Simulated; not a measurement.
# Charge state −2 of V_Mg-V_H in MgH2 (P4_2/mnm), part 2 of 2

One charge state (−2) of a complex in MgH2 (P4_2/mnm), run in a cell of 72 host atoms with 1 Mg and 1 H taken out.

Plane-wave PAW DFT, PBEsol; relaxation and single points of a defect supercell at fixed charge in a uniform background.

So far: Starting point; Relaxation, PBEsol.

## (3) Levels and charges at this geometry

Level of this step: plane-wave PAW DFT, PBEsol; single point of a charged defect supercell on the structure relaxed with PBEsol.

Defect states can disperse in a cell of this size, so the energy is taken again at a 2×2×2 shifted mesh, on the relaxed structure. This run also reports how far each state near the gap is spread, and the spin density at the nuclei.

The sampling is now a 2×2×2 shifted mesh.

The input, qm2_M1.point/input.yaml:

```yaml
crystal:
  checkpoint: "../qm2_M1.relax.run"
  host: checkpoint
total_charge: -2
basis:
  ecutwfc: 420
  xc_grid: 2
hamiltonian:
  xc: pbesol
kpoints:
  mp_grid: { grid: [2, 2, 2], shift: [0.5, 0.5, 0.5] }
magnetization:
  spin_polarized: true
  initial_magnetization: 1
  spin_locking: { lock_magnetization: hard }
scf:
  occupations: { method: fermi_dirac, width: 0.01 }
  max_iter: 60
output:
  forces: true
  eigenvalues: true
  charged_corrections:
    epsilon: [4.16, 4.16, 4.21]
    static_epsilon: [11.89, 11.89, 8.5]
    defect_position: [0.576114, 0.576114, 0.666667]
  eigenstates: { localisation: true }
  populations: true
  efg: {}
  band_densities: [{ bands: [v1, v1] }, { bands: [c1, c1] }]
  write_density: true
  write_potential: true
  volumetric_format: npy
  elf: true
checkpoint:
  read: "../qm2_M1.relax.run"
  write: "../qm2_M1.point.run"
  compress: false
  write_wavefunctions: false
  write_every: 100000
```

The run is started by

```console
dft run input.yaml --threads 4 --pin off --max-ram 7536MiB --backend cpu --events-out ev --progress --plain --runs-dir out
```

Numbers of over 12 decimals in the logs are rounded to 6 here.

What it wrote:

```text
[...]
crystal.checkpoint: the structure is that of <dir>, a `relax` run, at its step 4: its result, under pbesol at a charge of -2 e; 70 atoms read, 0 with a starting moment; crystal.structure_sha256 for this input is
[...]
Crystal: 70 atoms, lattice volume = 723.489 Å³
Basis set: ecut = 420 eV, 14111 PW (Γ), exchange–correlation on 120×120×128 points (8 copies of the dense FFT grid, shifted against one another)
Bands: 210, of which v1, the nominal top of the filled ones, is band 140 counted from 1 (139 counted from 0)
Symmetry: 1 space group operations
[...]
k-points: 4 of 8 (time reversal used)
[...]
Starting moments: Σ|m| = 1 μB on 70 of 70 sites; this step starts from the density that it was given
[...]
iter 1 solved again at ethr=1.12e-7 eV; its pass at ethr=3.10e-3 eV (dr2=3.14e-4 eV) is discarded
[...]
SCF iter   6: F=-44714.276458 eV  HF=-44714.276458 eV  |F-HF|=3.93e-10  |Δ(HF+E_count)|=   6.95e-9  Δρ=1.04e-7 (↑1.04e-7 ↓1.04e-7)  dr2=4.01e-10  dr2_m=9.88e-12  M=1.000 μB ∫|m|=1.034 μB  ethr=1.85e-12  ⟨swp⟩=7.0  Hψ=7153  notcnv=0
SCF 1 converged in 6 iterations: F = -44714.276458 eV  dr2 = 4.01e-10
[...]
SCF converged after 6 iterations
Stability checked in part: among states of this total moment the steps that led to this state did not find it unstable. No probe was made; neither looks for a lower state of another moment (fixed_total_moment; see scf.lower_state_search)
Magnetization: 1.0000 μB (140.0000 up, 139.0000 down)
Absolute magnetization: 1.0336 μB (∫|ρ↑−ρ↓|, with the PAW one-centre terms)
[...]
Per-site moments (μB) at R_I (Å): [(0.000550103, 0.791082), (0.00107658, 0.799400), (0.00093225, 0.791270), [... 67 left out ...]
Free energy (F): -44714.276458 eV
[...]
Internal energy: -44714.276458 eV  (E = F + TS)
E sigma→0 (E₀):  -44714.276458 eV
Fermi energy:    4.922297 (↑ 4.942219, ↓ 3.628819) eV
[...]
--- Forces (eV/Å), atoms counted from 1 ---
  atom   1  Mg    -0.00263035    -0.00334801     0.00681242
  atom   2  Mg     0.00031345     0.00031597     0.00623056
  [... 12 atoms left out ...]
  atom  15  H     -0.00349991    -0.00597106    -0.00818764
  [... 12 atoms left out ...]
  atom  28  H     -0.00071734    -0.00214015     0.00019102
  [... 5 atoms left out ...]
  atom  34  H      0.00378178    -0.00579629     0.00231172
  [... 13 atoms left out ...]
  atom  48  H     -0.00323299     0.00128035    -0.00020450
  [... 5 atoms left out ...]
  atom  54  H     -0.00370593     0.00295837     0.00088783
  [... 1 atom left out ...]
  atom  56  Mg     0.00164806     0.00226627     0.00248891
  [... 4 atoms left out ...]
  atom  61  Mg     0.00328716    -0.00322265     0.00586198
  atom  62  Mg     0.00433703     0.00383210     0.00198634
  [... 2 atoms left out ...]
  atom  65  H     -0.00104017    -0.00095997    -0.00447964
  [... 1 atom left out ...]
  atom  67  Mg     0.00020576     0.00223106     0.00081530
  [... 3 atoms left out ...]
  max |Σ_I F_I| component: 2.59e-6 eV/Å
--- PAW observables at the nuclei: V_zz in 10²¹ V/m², potentials from the cell's mean, atoms counted from 1 ---
  [... 28 lines on atoms farther from the defect left out ...]
  atom  15  H  V_zz =    +0.481780   η = 0.8180   by run symmetry: allowed
            electrostatic potential = -38.978528 V   contact ρ = 2.793437 e/Å³   contact ρ_s (e/Å³): all electrons +0.008117, valence +0.008160
  [... 24 lines on atoms farther from the defect left out ...]
  atom  28  H  V_zz =    +0.872412   η = 0.1365   by run symmetry: allowed
[...]
atom  34  H  V_zz =    +0.872497   η = 0.1373   by run symmetry: allowed
[...]
atom  48  H  V_zz =    +0.873832   η = 0.1352   by run symmetry: allowed
[...]
atom  54  H  V_zz =    +0.873454   η = 0.1364   by run symmetry: allowed
[...]
atom  56  Mg V_zz =    +0.841182   η = 0.3816   by run symmetry: allowed
[...]
atom  61  Mg V_zz =    +1.033664   η = 0.6168   by run symmetry: allowed
[...]
atom  62  Mg V_zz =    +0.843271   η = 0.3650   by run symmetry: allowed
[...]
atom  65  H  V_zz =    -0.556918   η = 0.4053   by run symmetry: allowed
[...]
atom  67  Mg V_zz =    +1.040042   η = 0.6488   by run symmetry: allowed
[...]
F Makov-Payne    = n/a  (the rows are of the electrons' constant alone; dft place-levels tells what screens the charge)
[...]
--- Band table (eV; the first three rows and the last of 8) ---
[...]
[... further k-points left out ...]
--- Löwdin populations: 70 sites ---
  site symbol       q [e]    m [muB]
     0     Mg      8.5706     0.0020
     1     Mg      8.5782     0.0043
  [... 12 atoms left out ...]
    14      H      1.6303     0.0033
  [... 12 atoms left out ...]
    27      H      1.6534     0.0002
  [... 5 atoms left out ...]
    33      H      1.6532     0.0002
  [... 13 atoms left out ...]
    47      H      1.6536     0.0002
  [... 5 atoms left out ...]
    53      H      1.6534     0.0002
  [... 1 atom left out ...]
    55     Mg      8.5871     0.0025
  [... 4 atoms left out ...]
    60     Mg      8.7278     0.2019
    61     Mg      8.5871     0.0024
  [... 2 atoms left out ...]
    64      H      1.6905     0.0050
  [... 1 atom left out ...]
    66     Mg      8.7271     0.2015
  [... 3 atoms left out ...]
  spilling = 0.008851 (of n_electrons = 279.000000)
--- Band densities, each state counted as filled ---
  window                                       electrons  max residual (eV)  cut levels
  bands: [v1, v1]                    1.000000 + 1.000000             6.9e-5           0
  bands: [c1, c1]                    1.000000 + 1.000000             2.4e-4           0
```

Wall time 1.8 min (4 threads of Arm Neoverse V1, shared host); peak memory 3.1 GiB; 6.8 min of CPU time.

In the SCF lines HF is the Harris–Foulkes energy and dr2 the Hartree energy of the density residual, in eV; the loop may stop once dr2 is under the threshold and the program's other checks hold. Hψ counts applications of the Hamiltonian.

Under PBEsol at a 2×2×2 shifted mesh the largest force component on this structure is 0.02 eV/Å.

From eigenstates.tsv, first k-point; energies on the run's zero. The participation number counts the atoms that a state is spread over, of 70; bands count from 0.

| spin | band | energy (eV) | occupation | participation | largest share on | share |
| --- | --- | --- | --- | --- | --- | --- |
| down | 133 | 1.336 | 1.00 | 15.3 | H22 | 0.16 |
| down | 134 | 1.503 | 1.00 | 29.6 | H15 | 0.09 |
| down | 135 | 1.596 | 1.00 | 30.1 | H15 | 0.12 |
| down | 136 | 1.706 | 1.00 | 12.2 | H34 | 0.14 |
| down | 137 | 1.804 | 1.00 | 14.2 | H28 | 0.13 |
| down | 138 | 1.829 | 1.00 | 13.6 | H15 | 0.24 |
| down | 139 | 5.407 | 0.00 | 28.2 | Mg61 | 0.11 |
| down | 140 | 5.454 | 0.00 | 54.2 | Mg67 | 0.05 |
| down | 141 | 6.054 | 0.00 | 43.5 | Mg50 | 0.04 |
| down | 142 | 6.240 | 0.00 | 60.0 | H58 | 0.03 |
| down | 143 | 6.255 | 0.00 | 53.9 | Mg61 | 0.04 |
| up | 134 | 1.489 | 1.00 | 27.8 | H15 | 0.10 |
| up | 135 | 1.583 | 1.00 | 30.7 | H15 | 0.12 |
| up | 136 | 1.693 | 1.00 | 12.3 | H34 | 0.14 |
| up | 137 | 1.789 | 1.00 | 14.2 | H28 | 0.13 |
| up | 138 | 1.813 | 1.00 | 13.8 | H15 | 0.23 |
| up | 139 | 4.478 | 1.00 | 10.5 | Mg61 | 0.20 |
| up | 140 | 5.405 | 0.00 | 65.5 | Mg61 | 0.02 |
| up | 141 | 6.012 | 0.00 | 42.9 | Mg50 | 0.04 |
| up | 142 | 6.157 | 0.00 | 53.7 | Mg8 | 0.04 |
| up | 143 | 6.196 | 0.00 | 58.4 | H6 | 0.03 |
| up | 144 | 6.550 | 0.00 | 53.8 | H11 | 0.03 |

Under PBEsol at the first k-point of a 2×2×2 shifted mesh, the highest filled state is spin up, spread over 11 of 70 atoms, and the lowest empty one, 0.93 eV above it, is spin up, spread over 66 of 70 atoms.

Löwdin populations of the atoms near the centre, and their excess over far atoms of the same element, which can also hold differences between inequivalent host sites (the log counts sites from 0):

```
atom  distance from the centre (Å)  electrons  excess
 H34                          2.29      1.653  -0.029
 H28                          2.29      1.653  -0.028
 H54                          2.30      1.653  -0.028
 H48                          2.30      1.654  -0.028
Mg67                          2.56      8.727   0.146
Mg61                          2.56      8.728   0.147
 H15                          2.90      1.630  -0.052
Mg56                          3.08      8.587   0.006
```

The atoms' spheres hold 0.17 of the 1 μB, none over 0.03 μB.

Contact couplings A = (2/3) μ0 ge μB gN μN ρs / (2S h), for each element's most abundant magnetic isotope:

```
atom  isotope  distance from the centre (Å)  contact spin density (e/Å³)  A (MHz)
Mg61     25Mg                          2.56                         1.68    -68.1
Mg67     25Mg                          2.56                         1.67    -67.8
 H68       1H                          3.43                       0.0464     30.7
Mg14     25Mg                          5.36                        0.471    -19.1
 H66       1H                          3.28                       0.0150      9.9
 H64       1H                          3.28                       0.0149      9.9
 H69       1H                          3.29                       0.0148      9.8
 H70       1H                          3.28                       0.0148      9.8
 H15       1H                          2.90                      0.00812      5.4
Mg44     25Mg                          4.90                        0.120     -4.9
```

Spin density in the ab plane at fractional z = 0.667, through the centre, with atoms of Mg and H within 0.45 Å of it.

Ten even steps from '_' (-0.003 e/Å³) to '@' (0.090 e/Å³), each cell a mean:
```
________________________________________........__
________________________________________..::::::..
..______________________________________..----::..
____________________________....::....____::--::..
__________________________..::--====--..______..__
________________________....--++**##**==..________
________________________..::--**%%@@@@**--..______
________________________....--++%%@@@@##--..______
__________________________..::==**####++--..______
__________________________....--========::..______
____________________________....::::::::....______
______________________________............________
__________________________________________________
__________________________________________________
__________________________________________________
__________________________________________________
__________________________________________________
__________________________________________________
__________________________________________________
__________________________________________________
__________________________________________________
__________________________________________________
__________________________________________________
__________________________________________....____
```
Columns run along a (9.0 Å), rows up along b (9.0 Å). Atoms in or near the plane, at fractional coordinates: Mg at (0.00, 0.00), H at (0.35, 0.35), H at (0.15, 0.15), Mg at (0.00, 0.50), H at (0.34, 0.86), H at (0.15, 0.66), Mg at (0.50, 0.00), H at (0.86, 0.34), H at (0.66, 0.15), H at (0.85, 0.85).

ELF in the ab plane at fractional z = 0.667, through the centre, with atoms of Mg and H within 0.45 Å of it. It is the smooth field of the valence electrons, not physical close to the nuclei.

Ten even steps from '_' (0.08 × 1e-1) to '@' (9.99 × 1e-1), each cell a mean:
```
----________..--++--__------::________..====..::--
::..________==%%@@@@--..::::________..++@@@@**....
__________..##@@@@@@%%--____________--%%@@@@@@**..
__________::##@@@@@@@@**..__......::==@@@@@@@@@@==
______....::++@@@@@@@@++..__..--====++%%@@@@@@%%--
__..==****----++##%%++::__..--**####**##%%%%##==..
..++@@@@@@%%==::::::..____..++%%@@@@%%**==--::____
::%%@@@@@@@@**::__________::**@@@@@@@@##--..______
..**@@@@@@@@##..__________..++%%@@@@%%**--..______
__..**@@@@@@++..____________::**%%%%##==::..______
--::..++##==..________________::--==--::..____..--
::--..__..____________________________________::--
----________..--====::________________..----....--
::..______..==%%@@@@%%--____________..++%%@@**....
__________::##@@@@@@@@**..__________::%%@@@@@@##..
__________--%%@@@@@@@@##..__________--@@@@@@@@@@++
________..::##@@@@@@@@**..______....::##@@@@@@@@==
__..--++++--==##@@@@##--____..==++==::--##%%%%++..
__==%%@@@@##----====::____..**@@@@@@**::::--::..__
..##@@@@@@@@**::..________--%%@@@@@@@@==..________
..**@@@@@@@@**..__________::%%@@@@@@@@++__________
__..**@@@@@@++..____________--@@@@@@%%--__________
--::..**%%**..________::----..--%%%%==..______..--
::--....::..__________--::--::__::::__________::--
```
Columns run along a (9.0 Å), rows up along b (9.0 Å). Atoms in or near the plane, at fractional coordinates: Mg at (0.00, 0.00), H at (0.35, 0.35), H at (0.15, 0.15), Mg at (0.00, 0.50), H at (0.34, 0.86), H at (0.15, 0.66), Mg at (0.50, 0.00), H at (0.86, 0.34), H at (0.66, 0.15), H at (0.85, 0.85).

Valence density in the ab plane at fractional z = 0.667, through the centre, with atoms of Mg and H within 0.45 Å of it. It is the smooth field of the valence electrons, not physical close to the nuclei.

Values in e/Å³, 13 rows by 16 columns, each cell a mean:
```
 7  0  0  0  0  0  0  4  7  0  0  0  0  0  0  4
 0  0  0  0  0  1  0  0  0  0  0  0  0  1  1  0
 0  0  0  0  0  0  0  0  0  0  0  0  0  1  0  0
 0  0  0  0  0  0  0  0  0  0  0  0  0  0  0  0
 0  0  1  0  0  0  0  0  0  0  0  0  0  0  0  0
 3  0  0  0  0  0  0  0  0  0  0  0  0  0  0  2
15  1  0  0  0  0  0  0  0  0  0  0  0  0  0  9
 1  0  0  0  0  0  0  0  0  0  0  0  0  0  0  1
 0  0  0  0  0  1  0  0  0  0  0  0  0  1  1  0
 0  0  0  0  0  0  0  0  0  0  0  0  0  0  0  0
 0  0  1  0  0  0  0  0  0  0  1  0  0  0  0  0
 0  0  1  0  0  0  0  0  0  0  1  0  0  0  0  0
12  1  0  0  0  0  0  7 12  1  0  0  0  0  0  7
```
Columns run along a (9.0 Å), rows up along b (9.0 Å). Atoms in or near the plane, at fractional coordinates: Mg at (0.00, 0.00), H at (0.35, 0.35), H at (0.15, 0.15), Mg at (0.00, 0.50), H at (0.34, 0.86), H at (0.15, 0.66), Mg at (0.50, 0.00), H at (0.86, 0.34), H at (0.66, 0.15), H at (0.85, 0.85).

From the caveats of place-levels on the PBEsol run of this state at a 2×2×2 shifted mesh, each cut to its opening words:

- charge −2 (1 μB): it parts from the run at its places by a charge that spreads by about 2.1 Å along one vector (1.6 Å or more is wide), by its potential at epsilon [4.16, 4.16, [...]

## (4) What came out

```json
{
 "charge": "−2",
 "total moment": "1.00 μB, locked in the input",
 "energy gained in the first finished relaxation of this state as set up": "1.05 eV, from the randomly displaced start",
 "largest displacement from the ideal sites": "0.17 Å",
 "atoms nearest to the centre": "H 2.29, H 2.29, H 2.30, H 2.30, Mg 2.56, Mg 2.56 Å",
 "highest filled state at the first k-point": "spin up, spread over 11 of 70 atoms",
 "lowest empty state at the first k-point": "0.93 eV above it, spin up, spread over 66 of 70 atoms"
}
```

**Reading.** At charge −2 the cell relaxes by 1.05 eV from its start (a figure that depends in part on that start) in its first finished relaxation; after the last one (PBEsol) atoms stand up to 0.17 Å from the ideal sites; at the first k-point the highest filled state is spread over 11 of 70 atoms and the lowest empty one lies 0.93 eV above it. place-levels (PBEsol) holds charge −2 at 1 μB, and puts (−1/−2) at 3.62 eV above the valence top, with a gap of 3.47 eV. The energy fell by 1.053 eV from the randomly displaced start; against the sites as typed, H34 ends farthest off, by 0.17 Å, once the mean shift is taken out. Against a neutral run at the same places, place-levels reads the difference in charge as wide (2.10 Å where it is widest against the cell, wide from 1.55 Å); the carrier so read can be that of either run. Under PBEsol the spin or a carrier reads as spread out; as far as it is, those hyperfine couplings shrink as the cell grows and aren't those of a centre alone. What this leaves open: the images are only 9.0 Å apart; PBEsol makes the gap too small and tends to spread out bound carriers.

[Logs are printed without paths, hosts, clocks, repeated set-up lines and the standing remarks that a program may print on its own settings, such as how far it seeks lower states.]

[Hosts, paths, dates, database ids (printed as entryN), source tags and the programs' standing remarks are cut or masked in the printed files.]

[A defect's name tells the site on which it was built; relaxed atoms can leave that site.]

[For some hosts the program warned that the k-mesh of the response run may be too coarse for force constants and the static dielectric constant; such warnings are not shown here.]
